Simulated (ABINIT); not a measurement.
**KBr (Pm-3m): G0W0 with ABINIT, start to end**

How does a plane-wave GW calculation on KBr (Pm-3m) run from the first input to the gap?

Program: ABINIT 10.8.3. Level of theory: LDA and many-body steps on it, plane waves. Results are calculated unless marked as measured.

### Step 1. The structure

Symmetry: Pm-3m, No. 221, cubic system. Conventional cell: a = 4.043 Å, b = 4.043 Å, c = 4.043 Å, α = 90.00°, β = 90.00°, γ = 90.00°. Nearest to K lie 8 Br at 3.50 Å. Nearest to Br lie 8 K at 3.50 Å. Farther neighbours and most contacts between anions are not listed.

The cell and positions are those that the Materials Project relaxed with its own functionals (PBE, PBE+U or r2SCAN), kept fixed. This is not the form that KBr usually takes at ambient conditions.

### Step 2. Ground state

This step: ABINIT 10.8.3; DFT, LDA, plane waves, norm-conserving pseudopotentials.

The ground-state density comes first.

File run.abi:

```
acell 3*1.0 Angstrom
rprim 
  4.043499000000 0.000000000000 0.000000000000
  0.000000000000 4.043499000000 0.000000000000
  0.000000000000 0.000000000000 4.043499000000
ntypat 2
znucl 19 35
natom 2
typat 1 2
xred 
  0.000000000000 0.000000000000 0.000000000000
  0.500000000000 0.500000000000 0.500000000000
pp_dirpath "pseudos"
pseudos "K.upf, Br.upf"
ecut 32
ngkpt 6 6 6
nshiftk 1
shiftk 0 0 0
kptopt 1
chksymbreak 0
nband 13
occopt 1
tolvrs 1e-10
nstep 60
prtwf 0
optforces 0
optstress 0
indata_prefix "in"
outdata_prefix "out"
tmpdata_prefix "tmp"
```

The run is started by

```
$ OMP_NUM_THREADS=1 mpirun -n 4 abinit run.abi > log
```

Numbers of over 12 decimals in the logs are rounded to 6 here.

Log:

```text
.Version 10.8.3 of ABINIT. v10.8.2 released Aug 2026.

 Symmetries : space group Pm -3 m (#221); Bravais cP (primitive cubic)
================================================================================
 Values of the parameters that define the memory need of the present run
     intxc =       0    ionmov =       0      iscf =       7    lmnmax =       6
     lnmax =       6     mgfft =      40  mpssoang =       3    mqgrid =    3001
     natom =       2  nloc_mem =       1    nspden =       1   nspinor =       1
    nsppol =       1      nsym =      48    n1xccc =    2501    ntypat =       2
    occopt =       1   xclevel =       1
-    mband =          13        mffmem =           1         mkmem =           5
       mpw =        3876          nfft =       64000          nkpt =          20
================================================================================
  Rough estimation (10% accuracy) of disk space for files :
================================================================================

--------------------------------------------------------------------------------
------------- Echo of variables that govern the present computation ------------
--------------------------------------------------------------------------------
 -outvars: echo values of preprocessed input variables --------
            acell      1.8897261259E+00  1.8897261259E+00  1.8897261259E+00 Bohr

      chksymbreak           0
             ecut      3.20000000E+01 Hartree
-          fftalg         312

              ixc       -1012
              kpt      0.00000000E+00  0.00000000E+00  0.00000000E+00
                       1.66666667E-01  0.00000000E+00  0.00000000E+00
                       3.33333333E-01  0.00000000E+00  0.00000000E+00
                       5.00000000E-01  0.00000000E+00  0.00000000E+00
                       1.66666667E-01  1.66666667E-01  0.00000000E+00
                       3.33333333E-01  1.66666667E-01  0.00000000E+00
                       5.00000000E-01  1.66666667E-01  0.00000000E+00
                       3.33333333E-01  3.33333333E-01  0.00000000E+00
                       5.00000000E-01  3.33333333E-01  0.00000000E+00
   [... 9 further rows ...]
                       5.00000000E-01  5.00000000E-01  3.33333333E-01
                       5.00000000E-01  5.00000000E-01  5.00000000E-01
         kptrlatt        6    0    0      0    6    0      0    0    6
          kptrlen      4.58466342E+01
P           mkmem           5
            natom           2
            nband          13
            ngfft          40      40      40
             nkpt          20
            nstep          60
             nsym          48
           ntypat           2
              occ      2.000000  2.000000  2.000000  2.000000  2.000000  2.000000
                       2.000000  2.000000  0.000000  0.000000  0.000000  0.000000
                       0.000000
        optforces           0
        optstress           0
            prtwf           0
            rprim      4.0434990000E+00  0.0000000000E+00  0.0000000000E+00
[...]
spgroup         221

           tolvrs      1.00000000E-10

             xred      0.0000000000E+00  0.0000000000E+00  0.0000000000E+00
[...]
znucl       19.00000   35.00000

================================================================================

 chkinp: Checking input parameters for consistency.

================================================================================
== DATASET  1 ==================================================================
-   mpi_nproc: 4, omp_nthreads: 1 (-1 if OMP is not activated)

--- !DatasetInfo
iteration_state: {dtset: 1, }
dimensions: {natom: 2, nkpt: 20, mband: 13, nsppol: 1, nspinor: 1, nspden: 1, mpw: 3876, }
cutoff_energies: {ecut:  32.0, pawecutdg:  -1.0, }
electrons: {nelect:   1.60000000E+01, charge:   0.00000000E+00, occopt:   1.00000000E+00, tsmear:   1.00000000E-02, }

 Real(R)+Recip(G) space primitive vectors, cartesian coordinates (Bohr,Bohr^-1):
 R(1)=  7.6411057  0.0000000  0.0000000  G(1)=  0.1308711  0.0000000  0.0000000
 R(2)=  0.0000000  7.6411057  0.0000000  G(2)=  0.0000000  0.1308711  0.0000000
 R(3)=  0.0000000  0.0000000  7.6411057  G(3)=  0.0000000  0.0000000  0.1308711
 Unit cell volume ucvol=  4.4613739E+02 bohr^3
 Angles (23,13,12)=  9.00000000E+01  9.00000000E+01  9.00000000E+01 degrees

 getcut: wavevector=  0.0000  0.0000  0.0000  ngfft=  40  40  40
         ecut(hartree)=     32.000   => boxcut(ratio)=   2.05572

--- Pseudopotential description ------------------------------------------------
- K Generated using ONCVPSP code by D. R. Hamann
- 19.00000   9.00000  180309                  znucl, zion, pspdat
12 -1012 2 -1 2170                            pspcod,pspxc,lmax,lloc,mmax
     nproj     2     2     2
  pspatm : epsatm=    8.21740868
         --- l  ekb(1:nproj) -->
[...]
pspatm: atomic psp has been read  and splines computed

- Br Generated using ONCVPSP code by D. R. Hamann
- 35.00000   7.00000  180309                  znucl, zion, pspdat
12 -1012 2 -1 1084                            pspcod,pspxc,lmax,lloc,mmax
     nproj     2     2     2
  pspatm : epsatm=   10.24179696
         --- l  ekb(1:nproj) -->
[...]
2    2.423121    0.400160
 pspatm: atomic psp has been read  and splines computed

   2.95347290E+02                                ecore*ucvol(ha*bohr**3)
--------------------------------------------------------------------------------

_setup2: Arith. and geom. avg. npw (full set) are    3858.338    3858.319

================================================================================

--- !BeginCycle
iteration_state: {dtset: 1, }
solver: {iscf: 7, nstep: 60, nline: 4, wfoptalg: 0, }
tolerances: {tolvrs: 1.00E-10, }

     iter   Etot(hartree)      deltaE(h)  residm     vres2
 ETOT  1  -45.807253811317    -4.581E+01 4.106E-02 6.389E+01
 ETOT  2  -45.827218190999    -1.996E-02 2.124E-02 1.533E+00
 ETOT  3  -45.827415010310    -1.968E-04 2.737E-03 5.344E-01
 ETOT  4  -45.827453503118    -3.849E-05 4.470E-04 6.214E-03
 ETOT  5  -45.827453806413    -3.033E-07 3.262E-04 3.973E-05
 ETOT  6  -45.827453809949    -3.537E-09 3.895E-04 3.577E-06
 ETOT  7  -45.827453810436    -4.870E-10 3.137E-04 8.725E-08
 ETOT  8  -45.827453810456    -2.037E-11 5.596E-04 1.060E-09
 ETOT  9  -45.827453810458    -1.364E-12 3.418E-04 6.624E-12

 At SCF step    9       vres2   =  6.62E-12 < tolvrs=  1.00E-10 =>converged.

--- !ResultsGS
iteration_state: {dtset: 1, }
comment   : Summary of ground state results
lattice_vectors:
- [  7.6411057,   0.0000000,   0.0000000, ]
- [  0.0000000,   7.6411057,   0.0000000, ]
- [  0.0000000,   0.0000000,   7.6411057, ]
lattice_lengths: [   7.64111,    7.64111,    7.64111, ]
lattice_angles: [ 90.000,  90.000,  90.000, ] # degrees, (23, 13, 12)
lattice_volume:   4.4613739E+02
convergence: {deltae: -1.364E-12, res2:  6.624E-12, residm:  3.418E-04, diffor:  0.000E+00, }
etotal    :  -4.58274538E+01
entropy   :   0.00000000E+00
fermie    :   3.43260101E-02
cartesian_stress_tensor: null
pressure_GPa: null
xred      :
- [  0.0000E+00,   0.0000E+00,   0.0000E+00,  K]
- [  5.0000E-01,   5.0000E-01,   5.0000E-01, Br]
cartesian_forces: null
force_length_stats: {min: null, max: null, mean: null, }

 Integrated electronic density in atomic spheres:
 ------------------------------------------------
 Atom  Sphere_radius  Integrated_density
    1        2.00000          6.89846221
    2        2.00000          4.21823221
================================================================================

 ----iterations are completed or convergence reached----

 Mean square residual over all n,k,spin=   30.877E-07; max=  34.182E-05
 reduced coordinates (array xred) for    2 atoms
       0.000000000000      0.000000000000      0.000000000000
       0.500000000000      0.500000000000      0.500000000000
 rms dE/dt=  0.0000E+00; max dE/dt=  0.0000E+00; dE/dt below (all hartree)
    1       0.000000000000      0.000000000000      0.000000000000
    2       0.000000000000      0.000000000000      0.000000000000

 cartesian coordinates (angstrom) at end:
    1      0.000000     0.000000     0.000000
    2      2.021749     2.021749     2.021749
 length scales=  1.889726125908  1.889726125908  1.889726125908 bohr
              =  1.000000000000  1.000000000000  1.000000000000 angstroms
 prteigrs : about to open file out_EIG
 Fermi (or HOMO) energy (hartree) =   0.03433   Average Vxc (hartree)=  -0.31065
 Eigenvalues (hartree) for nkpt=  20  k points:
 kpt#   1, nband= 13, wtk=  0.00463, kpt=  0.0000  0.0000  0.0000 (reduced coord)
  -1.00646   -0.43803   -0.40435   -0.40435   -0.40435    0.02448    0.02448    0.02448
   0.16197    0.23988    0.23988    0.38272    0.38272
 prteigrs : prtvol=0 or 1, do not print more k-points.

--- !EnergyTerms
iteration_state     : {dtset: 1, }
comment             : Components of total free energy in Hartree
kinetic             :  1.46295787532595E+01
hartree             :  8.58922404374397E+00
xc                  : -1.14049161705003E+01
Ewald energy        : -3.07476838419159E+01
psp_core            :  6.62009723704096E-01
local_psp           : -3.41443832685334E+01
non_local_psp       :  6.58871694978422E+00
total_energy        : -4.58274538104578E+01
total_energy_eV     : -1.24702854630622E+03
band_energy         : -5.31307535367214E+00

== END DATASET(S) ==============================================================
================================================================================

 -outvars: echo values of variables after computation  --------
           etotal     -4.5827453810E+01
            nband          13
             nkpt          20
          spgroup         221
 [... the other variables as echoed above ...]

 Calculation completed.
```

Elapsed: 8.3 s, on 4 MPI ranks of Intel Xeon 6975P-C (Granite Rapids), shared host; peak memory 0.35 GiB; 31 s of CPU time.

Numbers from this step:

```
total energy               : -1247.0285 eV
gap                        : 3.473 eV
k of the valence top       : 0.5, 0.5, 0
k of the conduction bottom : 0, 0, 0
least direct gap           : 3.741 eV
```

The gap is indirect, with the least direct gap 0.27 eV higher.

[end of part 1 of 3]

[Paths, hosts, dates, memory and timing lines, banners, echoed tables and standing remarks are left out of the program output.]

[Logs are printed without paths, hosts, clocks, repeated set-up lines and the standing remarks that a program may print on its own settings, such as how far it seeks lower states.]

[Runs of the session that timed out or met a known fault of the program may be left out.]

[Hosts, paths, dates, database ids (printed as entryN), source tags and the programs' standing remarks are cut or masked in the printed files.]

[G0W0 gaps are taken among the corrected bands and points alone; a level outside them can change the order at an edge.]

[Where the unnamed code stands beside ABINIT at settings called matched, ABINIT's density can come from a denser mesh and the files from another edition; pairs whose starting gaps differed by over 0.03 eV were left out, so agreement reads better than it is.]
